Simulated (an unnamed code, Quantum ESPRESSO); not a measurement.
# Gd2O3 (P-3m1): modes at Γ and the response to a field, part 2 of 4

Aim: the zone-centre modes of Gd2O3 (P-3m1).

Quantum ESPRESSO 7.5; DFT PBEsol, scalar-relativistic, plane waves, PseudoDojo norm-conserving, 4f in core pseudopotentials.

So far. Step 2 (A probe with smearing): A gap of 4.0 eV opens on this mesh, so the crystal is taken as an insulator; the start stands at -6.3 GPa. Step 4 (Ground state): The cell stands at -0.029 GPa, close enough for phonons. The relaxed cell has a = 3.681, c = 5.810 Å (conventional setting).

### 5. Linear response at Γ

At q = 0 one unit cell holds all displacements; symmetry groups them into irreducible representations that are solved one by one. The response to a field gives ε∞ and the Born charges, which polar modes need.

ph.in

```
phonons
&INPUTPH
  prefix = 'x'
  outdir = './tmp'
  fildyn = 'g.dyn'
  tr2_ph = 1.0d-18
  epsil  = .true.
/
0.000000000000 0.000000000000 0.000000000000
```

Run with:

```console
$ OMP_NUM_THREADS=1 mpirun -n 4 ph.x -nk 4 -in ph.in > ph.out
```

The log of the run:

```text
[banners, grids, parts of the stress and lines that vanish by symmetry left out]
[banner, memory and clock lines left out]
Program PHONON v.7.5

     ./tmp/x.save/

     IMPORTANT: XC functional enforced from input :
     Exchange-correlation= PBESOL
                           (   1   4  10   8   0   0   0)
     Any further DFT definition will be discarded
     Please, verify this is what you really want

     G-vector sticks info

     Reading collected, re-writing distributed wavefunctions in ./tmp/

     Number and degeneracy of irreps per q-point
       N         xq(1)         xq(2)         xq(3)   N irreps
       1   0.000000000   0.000000000   0.000000000      10
        1   1   2   2   1   1   1   2   2   2

     Calculation of q =    0.0000000   0.0000000   0.0000000

     phonons

     bravais-lattice index     =            0
     lattice parameter (alat)  =       6.9568  a.u.
     unit-cell volume          =     460.2051 (a.u.)^3
     number of atoms/cell      =            5
     number of atomic types    =            2
     kinetic-energy cut-off    =      84.0000  Ry
     charge density cut-off    =     336.0000  Ry
     convergence threshold     =      1.0E-18
     beta                      =       0.7000
     number of iterations used =            4
     Exchange-correlation= PBESOL
                           (   1   4  10   8   0   0   0)

     celldm(1)=    6.95677  celldm(2)=    0.00000  celldm(3)=    0.00000
     celldm(4)=    0.00000  celldm(5)=    0.00000  celldm(6)=    0.00000

     crystal axes: (cart. coord. in units of alat)
               a(1) = (  1.0000  0.0000  0.0000 )
               a(2) = ( -0.5000  0.8660  0.0000 )
               a(3) = (  0.0000  0.0000  1.5783 )

     reciprocal axes: (cart. coord. in units 2 pi/alat)
               b(1) = (  1.0000  0.5774 -0.0000 )
               b(2) = (  0.0000  1.1547  0.0000 )
               b(3) = (  0.0000 -0.0000  0.6336 )

     Atoms inside the unit cell:

     Cartesian axes

     site n.  atom      mass           positions (alat units)
        1  Gd    157.2500   tau(    1) = (    0.50000    0.28868    1.18516  )
        2  Gd    157.2500   tau(    2) = (   -0.00000    0.57735    0.39317  )
        3  O      15.9990   tau(    3) = (    0.00000    0.00000    0.00000  )
        4  O      15.9990   tau(    4) = (    0.50000    0.28868    0.55994  )
        5  O      15.9990   tau(    5) = (   -0.00000    0.57735    1.01839  )

     Computing dynamical matrix for
                    q = (   0.0000000   0.0000000   0.0000000 )

     13 Sym.Ops. (with q -> -q+G )

     G cutoff =  411.9028  (  47843 G-vectors)     FFT grid: ( 45, 45, 72)
     number of k points=    43
                       cart. coord. in units 2pi/alat
        k(    1) = (   0.0000000   0.0000000   0.0000000), wk =   0.0061728
        k(    2) = (   0.0000000   0.0000000   0.1583952), wk =   0.0123457
        k(    3) = (   0.0000000   0.0000000  -0.3167903), wk =   0.0061728
        [... further k-points left out ...]

     PseudoPot. # 1 for Gd read from file:
     ./pseudo/Gd.upf
     Pseudo is Norm-conserving + core correction, Zval = 11.0

     PseudoPot. # 2 for O  read from file:
     ./pseudo/O.upf
     Pseudo is Norm-conserving + core correction, Zval =  6.0

     Mode symmetry, D_3d (-3m)  point group:

     Electric field:
     Dielectric constant
     Born effective charges as d Force / d E

     Atomic displacements:
     There are   10 irreducible representations

     Representation     1      1 modes -  To be done

     Representation     2      1 modes -  To be done

     Representation     3      2 modes -  To be done

     Representation     4      2 modes -  To be done

[...]
Representation     9      2 modes -  To be done

     Representation    10      2 modes -  To be done

     Alpha used in Ewald sum =   2.8000

     Electric Fields Calculation

      iter #   1   av.it.:  10.8
      thresh= 1.000E-02 alpha_mix =  0.700 |ddv_scf|^2 =  4.720E-08

      [... iterations left out ...]
      iter #  11   av.it.:  18.6
      thresh= 2.087E-10 alpha_mix =  0.700 |ddv_scf|^2 =  4.107E-19

     End of electric fields calculation

          Dielectric constant in cartesian axis

          (       4.681571282      -0.000000001       0.000000000 )
          (      -0.000000001       4.681571282       0.000000000 )
          (       0.000000000      -0.000000000       4.537689199 )

          Effective charges (d Force / dE) in cartesian axis without acoustic sum rule applied (asr)

           atom    1  Gd    Mean Z*:        3.84922
      Ex  (        3.96464        0.00000        0.00000 )
      Ey  (        0.00000        3.96464       -0.00000 )
      Ez  (        0.00000       -0.00000        3.61839 )
           atom    2  Gd    Mean Z*:        3.84922
      Ex  (        3.96464        0.00000        0.00000 )
      Ey  (        0.00000        3.96464       -0.00000 )
      Ez  (        0.00000       -0.00000        3.61839 )
           atom    3  O     Mean Z*:       -2.54094
      Ex  (       -2.60058        0.00000        0.00000 )
      Ey  (        0.00000       -2.60058        0.00000 )
      Ez  (        0.00000       -0.00000       -2.42167 )
           atom    4  O     Mean Z*:       -2.57855
      Ex  (       -2.66407        0.00000        0.00000 )
      Ey  (        0.00000       -2.66407        0.00000 )
      Ez  (        0.00000        0.00000       -2.40750 )
           atom    5  O     Mean Z*:       -2.57855
      Ex  (       -2.66407        0.00000        0.00000 )
      Ey  (        0.00000       -2.66407        0.00000 )
      Ez  (        0.00000        0.00000       -2.40750 )

          Effective charges Sum: Mean:        0.00041
              0.00056        0.00000        0.00000
              0.00000        0.00056       -0.00000
              0.00000       -0.00000        0.00013

          Effective charges (d Force / dE) in cartesian axis with asr applied:
           atom    1  Gd    Mean Z*:        3.84914
      E*x (        3.96453       -0.00000       -0.00000 )
      E*y (       -0.00000        3.96453       -0.00000 )
      E*z (        0.00000       -0.00000        3.61837 )
           atom    2  Gd    Mean Z*:        3.84914
      E*x (        3.96453       -0.00000       -0.00000 )
      E*y (       -0.00000        3.96453       -0.00000 )
      E*z (        0.00000       -0.00000        3.61837 )
           atom    3  O     Mean Z*:       -2.54102
      E*x (       -2.60069        0.00000        0.00000 )
      E*y (        0.00000       -2.60069        0.00000 )
      E*z (        0.00000        0.00000       -2.42169 )
           atom    4  O     Mean Z*:       -2.57863
      E*x (       -2.66419        0.00000        0.00000 )
      E*y (        0.00000       -2.66419        0.00000 )
      E*z (        0.00000        0.00000       -2.40752 )
           atom    5  O     Mean Z*:       -2.57863
[...]
Representation #   1 mode #   1

     Self-consistent Calculation

      iter #   1   av.it.:  11.9
      thresh= 1.000E-02 alpha_mix =  0.700 |ddv_scf|^2 =  3.398E-05

      [... iterations left out ...]
      iter #  12   av.it.:  17.5
      thresh= 1.817E-10 alpha_mix =  0.700 |ddv_scf|^2 =  8.166E-19

     End of self-consistent calculation

     Convergence has been achieved

     Representation #   2 mode #   2

     Self-consistent Calculation

[...]
[... iterations left out ...]
[...]
End of self-consistent calculation

     Convergence has been achieved

     Representation #   3 modes #   3   4

     Self-consistent Calculation

[...]
[... iterations left out ...]
[...]
End of self-consistent calculation

     Convergence has been achieved

     Representation #   4 modes #   5   6

     Self-consistent Calculation

[...]
End of self-consistent calculation

     Convergence has been achieved

     Representation #   5 mode #   7

[...]
Convergence has been achieved

     Representation #   6 mode #   8

[...]
Convergence has been achieved

     Representation #   7 mode #   9

[...]
Convergence has been achieved

     Representation #   8 modes #  10  11

[...]
Convergence has been achieved

     Representation #   9 modes #  12  13

     Self-consistent Calculation

[...]
[... iterations left out ...]
[...]
End of self-consistent calculation

     Convergence has been achieved

     Representation #  10 modes #  14  15

     Self-consistent Calculation

      iter #   1   av.it.:  11.1
      thresh= 1.000E-02 alpha_mix =  0.700 |ddv_scf|^2 =  2.837E-07

      [... iterations left out ...]
      iter #   8   av.it.:  19.6
      thresh= 3.532E-10 alpha_mix =  0.700 |ddv_scf|^2 =  8.551E-20

     End of self-consistent calculation

     Convergence has been achieved

     Number of q in the star =    1
     List of q in the star:
          1   0.000000000   0.000000000   0.000000000

          Dielectric constant in cartesian axis

          (       4.681571282      -0.000000001       0.000000000 )
          (      -0.000000001       4.681571282       0.000000000 )
          (       0.000000000      -0.000000000       4.537689199 )

          Effective charges (d Force / dE) in cartesian axis without acoustic sum rule applied (asr)

           atom    1  Gd    Mean Z*:        3.84922
      Ex  (        3.96464        0.00000        0.00000 )
      Ey  (        0.00000        3.96464       -0.00000 )
      Ez  (        0.00000       -0.00000        3.61839 )
           atom    2  Gd    Mean Z*:        3.84922
      Ex  (        3.96464        0.00000        0.00000 )
      Ey  (        0.00000        3.96464       -0.00000 )
      Ez  (        0.00000       -0.00000        3.61839 )
           atom    3  O     Mean Z*:       -2.54094
      Ex  (       -2.60058        0.00000        0.00000 )
      Ey  (        0.00000       -2.60058        0.00000 )
      Ez  (        0.00000       -0.00000       -2.42167 )
           atom    4  O     Mean Z*:       -2.57855
      Ex  (       -2.66407        0.00000        0.00000 )
      Ey  (        0.00000       -2.66407        0.00000 )
      Ez  (        0.00000        0.00000       -2.40750 )
           atom    5  O     Mean Z*:       -2.57855
      Ex  (       -2.66407        0.00000        0.00000 )
      Ey  (        0.00000       -2.66407        0.00000 )
      Ez  (        0.00000        0.00000       -2.40750 )

          Effective charges Sum: Mean:        0.00041
              0.00056        0.00000        0.00000
              0.00000        0.00056       -0.00000
              0.00000       -0.00000        0.00013

          Effective charges (d Force / dE) in cartesian axis with asr applied:
           atom    1  Gd    Mean Z*:        3.84914
[...]
atom    2  Gd    Mean Z*:        3.84914
[...]
atom    3  O     Mean Z*:       -2.54102
[...]
atom    4  O     Mean Z*:       -2.57863
      E*x (       -2.66419        0.00000        0.00000 )
      E*y (        0.00000       -2.66419        0.00000 )
      E*z (        0.00000        0.00000       -2.40752 )
           atom    5  O     Mean Z*:       -2.57863
      E*x (       -2.66419        0.00000        0.00000 )
      E*y (        0.00000       -2.66419        0.00000 )
      E*z (        0.00000        0.00000       -2.40752 )

     Diagonalizing the dynamical matrix

     q = (    0.000000000   0.000000000   0.000000000 )

 **************************************************************************
     freq (    1) =      -0.338349 [THz] =     -11.286115 [cm-1]
     freq (    2) =      -0.338349 [THz] =     -11.286115 [cm-1]
     freq (    3) =      -0.330633 [THz] =     -11.028742 [cm-1]
     freq (    4) =       3.178724 [THz] =     106.030817 [cm-1]
     freq (    5) =       3.178724 [THz] =     106.030817 [cm-1]
     freq (    6) =       5.858936 [THz] =     195.433060 [cm-1]
     freq (    7) =       6.051080 [THz] =     201.842314 [cm-1]
     freq (    8) =       6.051080 [THz] =     201.842314 [cm-1]
     freq (    9) =       6.971604 [THz] =     232.547666 [cm-1]
     freq (   10) =      13.406667 [THz] =     447.198285 [cm-1]
     freq (   11) =      13.406667 [THz] =     447.198285 [cm-1]
     freq (   12) =      13.804038 [THz] =     460.453146 [cm-1]
     freq (   13) =      14.286009 [THz] =     476.529958 [cm-1]
     freq (   14) =      14.775678 [THz] =     492.863565 [cm-1]
     freq (   15) =      14.775678 [THz] =     492.863565 [cm-1]
 **************************************************************************

     Mode symmetry, D_3d (-3m)  point group:

     freq (   1-   2) =        -11.3  [cm-1]   --> E_u  L_3'       I
     freq (   3-   3) =        -11.0  [cm-1]   --> A_2u L_2'       I
     freq (   4-   5) =        106.0  [cm-1]   --> E_g  L_3        R
     freq (   6-   6) =        195.4  [cm-1]   --> A_1g L_1        R
     freq (   7-   8) =        201.8  [cm-1]   --> E_u  L_3'       I
     freq (   9-   9) =        232.5  [cm-1]   --> A_2u L_2'       I
     freq (  10-  11) =        447.2  [cm-1]   --> E_u  L_3'       I
     freq (  12-  12) =        460.5  [cm-1]   --> A_1g L_1        R
     freq (  13-  13) =        476.5  [cm-1]   --> A_2u L_2'       I
     freq (  14-  15) =        492.9  [cm-1]   --> E_g  L_3        R
```

Numbers from this step:

```
miss of the charge sum rule                                       : 5.60e-4 e
largest acoustic frequency at the zone centre before the sum rule : -11.29 cm⁻¹
highest optical zone-centre mode (no LO-TO term)                  : 492.9 cm⁻¹
lowest optical zone-centre mode                                   : 106.0 cm⁻¹
mean high-frequency dielectric constant                           : 4.634
largest Born charge in size (third of the trace)                  : 3.849 e
```

Born charge (rows field, columns displacement), before the sum rule (e), principal values of the symmetric part by kind of site:

```tsv
atom	atoms with these values	low	middle	high	mean
Gd1	2	3.62	3.96	3.96	3.85
O3	1	-2.60	-2.60	-2.42	-2.54
O4	2	-2.66	-2.66	-2.41	-2.58
```

In full for Gd1:

```
3.96 0.00 0.00
0.00 3.96 0.00
0.00 0.00 3.62
```

High-frequency dielectric tensor:

```
4.68 0.00 0.00
0.00 4.68 0.00
0.00 0.00 4.54
```

The acoustic modes at Γ come out as far as 11.3 cm⁻¹ from zero, where they should vanish, a sizeable error of basis and grid or of the response kernel of this functional; the Born charges miss their sum rule by 5.6e-4 e, which is good.

### 6. Modes with the sum rule

A rigid shift of the crystal must cost nothing, but grids and finite bases break this; the acoustic sum rule is imposed before the matrix is diagonalised again. With Born charges the intensities follow, and the static dielectric tensor.

dynmat.in

```
&INPUT
  fildyn = 'g.dyn'
  asr    = 'crystal'
  fileig = 'dynmat.eig'
  lperm  = .true.
/
```

Run with:

```console
$ dynmat.x -in dynmat.in > dynmat.out
```

The log of the run:

```text
[banner, memory and clock lines left out]
Program DYNMAT v.7.5

     Reading Dynamical Matrix from file g.dyn
     ...Force constants read
     ...epsilon and Z* read
     Acoustic Sum Rule: || Z*(ASR) - Z*(orig)|| =    3.565384E-04
     Acoustic Sum Rule: ||dyn(ASR) - dyn(orig)||=    3.254159E-03
     A direction for q was not specified:TO-LO splitting will be absent

     Polarizability (A^3 units)
     multiply by 0.452242 for Clausius-Mossotti correction
        19.979206   -0.000000    0.000000
        -0.000000   19.979206   -0.000000
         0.000000    0.000000   19.198384

     IR activities are in (D/A)^2/amu units

# mode   [cm-1]    [THz]      IR
    1     -0.00   -0.0000    0.0000
    2      0.00    0.0000    0.0000
    3      0.00    0.0000    0.0000
    4    106.03    3.1787    0.0000
    5    106.03    3.1787    0.0000
    6    195.43    5.8589    0.0000
    7    204.22    6.1222   19.9925
    8    204.22    6.1222   19.9925
    9    234.37    7.0263   27.0965
   10    446.81   13.3949   14.8437
   11    446.81   13.3949   14.8437
   12    460.45   13.8040    0.0000
   13    476.27   14.2783    1.9187
   14    492.86   14.7757    0.0000
   15    492.86   14.7757    0.0000

Electronic dielectric permittivity tensor (relative, adimensional)
         4.681571   -0.000000    0.000000
        -0.000000    4.681571   -0.000000
         0.000000    0.000000    4.537689

 ... with zone-center polar mode contributions
        21.999941   -0.000000   -0.000000
        -0.000000   21.999941    0.000000
        -0.000000    0.000000   20.229869

[end of the log left out, with the tail of the file of modes that dynmat.x writes under the same name]
```

This step gave:

| Quantity | Value |
| --- | --- |
| mean static dielectric constant | 21.41 |

Unit eigenvectors of the mass-weighted matrix after the sum rule; no LO-TO term. The modes at Γ (shares of kinetic energy by element, %):

```tsv
mode	frequency (cm⁻¹)	symmetry	Gd %	O %
1	0.0	acoustic	87	13
2	0.0	acoustic	87	13
3	0.0	acoustic	87	13
4	106.0	Eg	97	3
5	106.0	Eg	97	3
6	195.4	A1g	98	2
7	204.2	Eu	8	92
8	204.2	Eu	8	92
9	234.4	A2u	12	88
10	446.8	Eu	6	94
11	446.8	Eu	6	94
12	460.4	A1g	2	98
13	476.3	A2u	1	99
14	492.9	Eg	3	97
15	492.9	Eg	3	97
```

Displacements in mode 5 (106.0 cm⁻¹), the largest set to 1:
```
Gd1  1.00 -0.04  0.00
Gd2 -1.00  0.04  0.00
O3   0.00  0.00  0.00
O4  -0.51  0.02  0.00
O5   0.51 -0.02  0.00
```

Displacements in mode 12 (460.4 cm⁻¹), the largest set to 1:
```
Gd1  0.00  0.00  0.05
Gd2  0.00  0.00 -0.05
O3   0.00  0.00  0.00
O4   0.00  0.00  1.00
O5   0.00  0.00 -1.00
```

Degenerate modes summed, no LO-TO term. Infrared lines, with heights relative to the strongest:

```tsv
position (cm⁻¹)	lines merged	label	IR intensity, relative
106	2	Eg	0.0
195	1	A1g	0.0
204	2	Eu	100
234	1	A2u	68
447	2	Eu	74
460	1	A1g	0.0
476	1	A2u	4.8
493	2	Eg	0.0
```

Static dielectric tensor (ions relaxed, fixed cell):

```
22.00  0.00  0.00
 0.00 22.00  0.00
 0.00  0.00 20.23
```

The rule also moves an optical mode by 2.4 cm⁻¹.

### 7. Sum rules set otherwise: a sum rule for molecules or wires on a crystal

This rule also removes rotations, which suits molecules and not a crystal; it is tried to see the harm.

dynmat.in

```
&INPUT
  fildyn = 'g.dyn'
  asr    = 'zero-dim'
  fileig = 'dynmat.eig'
  lperm  = .true.
/
```

Run with:

```console
$ dynmat.x -in dynmat.in > dynmat.out
```

The log of the run:

```text
[banner, memory and clock lines left out]
Program DYNMAT v.7.5

     Reading Dynamical Matrix from file g.dyn
     ...Force constants read
     ...epsilon and Z* read
     Acoustic Sum Rule: || Z*(ASR) - Z*(orig)|| =    3.149833E+00
     Acoustic Sum Rule: ||dyn(ASR) - dyn(orig)||=    5.096339E-01
     A direction for q was not specified:TO-LO splitting will be absent

     Polarizability (A^3 units)
     multiply by 0.452242 for Clausius-Mossotti correction
        19.979206   -0.000000    0.000000
        -0.000000   19.979206   -0.000000
         0.000000    0.000000   19.198384

     IR activities are in (D/A)^2/amu units

# mode   [cm-1]    [THz]      IR
    1     -0.00   -0.0000    0.0000
    2     -0.00   -0.0000    0.0000
    3     -0.00   -0.0000    0.0000
    4      0.00    0.0000    0.0000
    5      0.00    0.0000    0.0000
    6      0.00    0.0000    0.0000
    7    160.06    4.7985    1.4284
    8    198.57    5.9529    5.4946
    9    230.73    6.9171   25.8458
   10    292.55    8.7705    9.1440
   11    386.13   11.5759   18.3318
   12    414.53   12.4274   23.4718
   13    463.07   13.8824    6.5644
   14    468.24   14.0374    6.0280
   15    506.85   15.1950    0.1364

Electronic dielectric permittivity tensor (relative, adimensional)
         4.681571   -0.000000    0.000000
        -0.000000    4.681571   -0.000000
         0.000000    0.000000    4.537689

 ... with zone-center polar mode contributions
        13.413093    0.913313    1.255445
         0.913313   15.625076    1.815218
         1.255445    1.815218   19.441379

[end of the log left out, with the tail of the file of modes that dynmat.x writes under the same name]
```

The run ended normally, but on settings that are not sound.

The fault: a sum rule for molecules or wires on a crystal; 3 optical modes are projected out to zero frequency, as if they were rotations, and the static dielectric tensor is spoilt.

For a crystal the rule has to be 'simple' or 'crystal'.

Zone-centre frequencies as printed; negative means imaginary. Modes:

```tsv
mode	frequency (cm⁻¹)
1	0
2	0
3	0
4	0
5	0
6	0
7	160.1
8	198.6
9	230.7
10	292.6
11	386.1
12	414.5
13	463.1
14	468.2
15	506.9
```

(Continued in part 3 of 4.)

[Host names and launcher messages were left out of these logs when they were recorded.]

[Logs are printed without paths, hosts, clocks, repeated set-up lines and the standing remarks that a program may print on its own settings, such as how far it seeks lower states.]

[Hosts, paths, dates, database ids (printed as entryN), source tags and the programs' standing remarks are cut or masked in the printed files.]
